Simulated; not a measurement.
# Ru (P6_3/mmc) as a conductor: channels at the Fermi level, part 2 of 2

Wanted: the ballistic conductance of Ru (P6_3/mmc) along low-index directions, as a figure of merit for narrow wires.

unnamed code; plane-wave DFT, PBEsol, PAW files; ballistic transport by layer matching (Landauer), zero bias.

So far, lead conductance per cell (G₀): step 3 (current along the normal of (001)) 1.34.

### 6. Current along the normal of (102)

The cell is set up so that its first two vectors span the (102) plane. A perfect crystal passes every channel, so the count of right-moving states at the Fermi level is the result.

This run holds the same structure in another cell (a 4.282 → 6.348 Å, b 4.687 → 2.706 Å, c 2.706 → 4.282 Å, β 90.0 → 47.6°).

input.yaml

```yaml
crystal:
  lattice:
    - [6.3481279548, 0.0, 0.0]
    - [0.0, 2.7058, 0.0]
    - [2.8882007012, 0.0, 3.1611650257]
  atoms:
    - { symbol: Ru, position: [0.6666666667, 0.0, 0.0833333333] }
    - { symbol: Ru, position: [0.8333333333, 0.5, 0.4166666667] }
    - { symbol: Ru, position: [0.1666666667, 0.5, 0.5833333333] }
    - { symbol: Ru, position: [0.3333333333, 0.0, 0.9166666667] }
hamiltonian:
  xc: pbesol
scf:
  occupations: { method: methfessel_paxton, width: 0.05 }
kpoints:
  mp_grid: { grid: [9, 15, 13] }
output:
  transmission:
    leads: [[0, 0]]
    kmesh: [18, 30]
    e_range: [-0.27, 0.27]
    de: 0.036
```

On the command line:

```
$ dft run input.yaml --threads 2 --pin off --max-ram 4096MiB --backend cpu --events-out ev --progress --plain --runs-dir out
```

It took 27 min on 2 threads of Arm Neoverse N1, shared host; peak memory 0.82 GiB.

The run was cut off at the time limit after its SCF cycle had converged; no result of it is taken.

The program's message: “Error: SIGTERM received: cancelled by the caller after 808 completed steps of the transmission, in an analysis behind the self-consistent cycle: that cycle's result was reported, and what else the dec …”

### 7. Sums over the Fermi surface

This step: plane-wave DFT, PBEsol, PAW files; ballistic transport by layer matching (Landauer), zero bias; Drude sums at 300 K from the states by energy.

Numbers from this step:

```yaml
neutral_level: -0.01674 eV from the run's Fermi level
dos_at_the_fermi_level: 1.608 states/eV a cell
dos_at_the_fermi_level_per_atom: 0.8040 states/eV an atom
plasma_energies: 8.421, 8.421, 9.421 eV
r_m_s_fermi_speed: 704697 m/s
resistivity_x_relaxation_time_principal_values: 5.51e-22, 6.90e-22, 6.90e-22 Ω m s
resistivity_x_relaxation_time: 6.37e-22 Ω m s
```

Conductivity over relaxation time, 300 K, Cartesian axes of the cell (S/(m s)):

```
1449390000000000065536                 -11504                      0
                -11504 1449390000000000065536                    652
                     0                    652 1813740000000000131072
```

Table of density of states, thermal kernel of 300 K by energy, zero at the neutral level; read off at these points:

energy (eV), density of states, thermal kernel of 300 K (states/eV a cell) and a bar from the least value:
```
    -1.50       3.33 ####################
    -1.35       2.76 ##############
    -1.20       2.32 #########
    -1.05       1.96 ####
    -0.95       1.91 ####
    -0.80       1.90 ####
    -0.65       1.87 ###
    -0.50       1.78 ##
    -0.35       1.71 #
    -0.20       1.65 #
    -0.05       1.62 
     0.00       1.61 
     0.05       1.60 
     0.20       1.60 
     0.35       1.64 
     0.50       1.74 ##
     0.65       2.02 #####
     0.80       2.31 ########
     0.95       2.55 ###########
     1.05       2.64 ############
     1.20       3.10 ##################
     1.35       3.58 #######################
     1.50       4.13 ##############################
```

Table of squared plasma energy by chemical potential, zero at the neutral level:

```tsv
chemical potential (eV)	xx = yy (eV²)	zz (eV²)
-1.50	67.2	83.1
-1.40	64.6	85.5
-1.30	62.3	86.5
-1.20	60.6	87.4
-1.10	59.6	87.8
-1.00	59.5	87.6
-0.90	60.1	87.0
-0.80	61.2	86.2
-0.65	63.4	87.7
-0.55	64.8	90.9
-0.45	66.1	94.4
-0.35	67.2	95.7
-0.25	68.3	93.9
-0.15	69.3	91.8
-0.05	70.4	89.7
0.00	70.9	88.7
0.05	71.4	87.8
0.15	72.3	86.0
0.25	73.0	84.4
0.35	73.4	83.1
0.45	73.6	82.2
0.55	73.3	80.7
0.65	72.6	77.6
0.80	72.1	83.7
0.90	71.1	89.3
1.00	69.1	94.8
1.10	67.0	97.2
1.20	65.6	96.6
1.30	65.2	93.4
1.40	63.9	88.0
1.50	61.3	80.5
```

The last column is rho x lambda for a spherical Fermi surface alone. Sharvin, by row:

```tsv
run	G per area (S/m²)	0.75 / (G per area) (Ω m²)
hkl001	1.64e15	4.58e-16
hkl100	1.40e15	5.36e-16
hkl110	1.46e15	5.13e-16
```

### 8. Current along the normal of (100), with changed settings

A repeat with a changed input, to see how far the result depends on it.

This step: plane-wave DFT, PBEsol, PAW files; ballistic transport by layer matching (Landauer), zero bias; changed: kpoints.mp_grid.grid = [19, 11, 11].

input.yaml

```yaml
crystal:
  lattice:
    - [2.7058, 0.0, 0.0]
    - [0.0, 4.2819, 0.0]
    - [0.0, 0.0, 4.6865830751]
  atoms:
    - { symbol: Ru, position: [0.5, 0.75, 0.1666666667] }
    - { symbol: Ru, position: [0.0, 0.25, 0.3333333333] }
    - { symbol: Ru, position: [0.0, 0.75, 0.6666666667] }
    - { symbol: Ru, position: [0.5, 0.25, 0.8333333333] }
hamiltonian:
  xc: pbesol
scf:
  occupations: { method: methfessel_paxton, width: 0.05 }
kpoints:
  mp_grid: { grid: [19, 11, 11] }
output:
  transmission:
    leads: [[0, 0]]
    kmesh: [30, 20]
    e_range: [-0.27, 0.27]
    de: 0.036
```

Elapsed: 54 s, on 2 threads; peak memory 0.69 GiB.

The run was cut off at the time limit after its SCF cycle had converged; no result of it is taken.

The program's message: “Error: SIGTERM received: cancelled by the caller after 40 completed steps of the transmission, in an analysis behind the self-consistent cycle: that cycle's result was reported, and what else the deck …”

### 9. Outcome

```yaml
sharvin_conductance_along_the_normal_of_001: 1.6e15 S/m²
sharvin_conductance_along_the_normal_of_100: 1.4e15 S/m²
sharvin_conductance_along_the_normal_of_110: 1.5e15 S/m²
dos_at_the_fermi_level_per_atom: 0.804 states/eV an atom
r_m_s_fermi_speed: 7.0e5 m/s
resistivity_x_relaxation_time: 6.4e-22 Ω m s
```

**Reading.** Ru (P6_3/mmc) conducts ballistically at 1.4 to 1.6×10¹⁵ S/m², above copper's free-electron value, G0 k_F²/4π = 1.14×10¹⁵ S/m² for k_F = 1.36 Å⁻¹. The mean over these directions is 1.5×10¹⁵ S/m²; for a spherical Fermi surface 3/(4 G/A) would give ρλ = 5.0×10⁻¹⁶ Ω m², and narrow wires want a small ρλ. The best direction conducts 17 % more than the worst, well beyond the error estimate of up to 4.9 % for each. This Fermi surface has several sheets, so the spherical formula is a guide alone. Not obtained: the (102) direction, whose run ended before the conductance. With the measured resistivity, 7.1 µΩ cm at 273 K (CRC Handbook of Chemistry and Physics, 84th ed., 2003, Electrical Resistivity of Pure Metals), ρτ gives a relaxation time of 9.0 fs and a mean free path near 6.3 nm. A ballistic conductance counts channels; it says nothing of how often electrons scatter.

[Logs are printed without paths, hosts, clocks, repeated set-up lines and the standing remarks that a program may print on its own settings, such as how far it seeks lower states.]

[Hosts, paths, dates, database ids (printed as entryN), source tags and the programs' standing remarks are cut or masked in the printed files.]
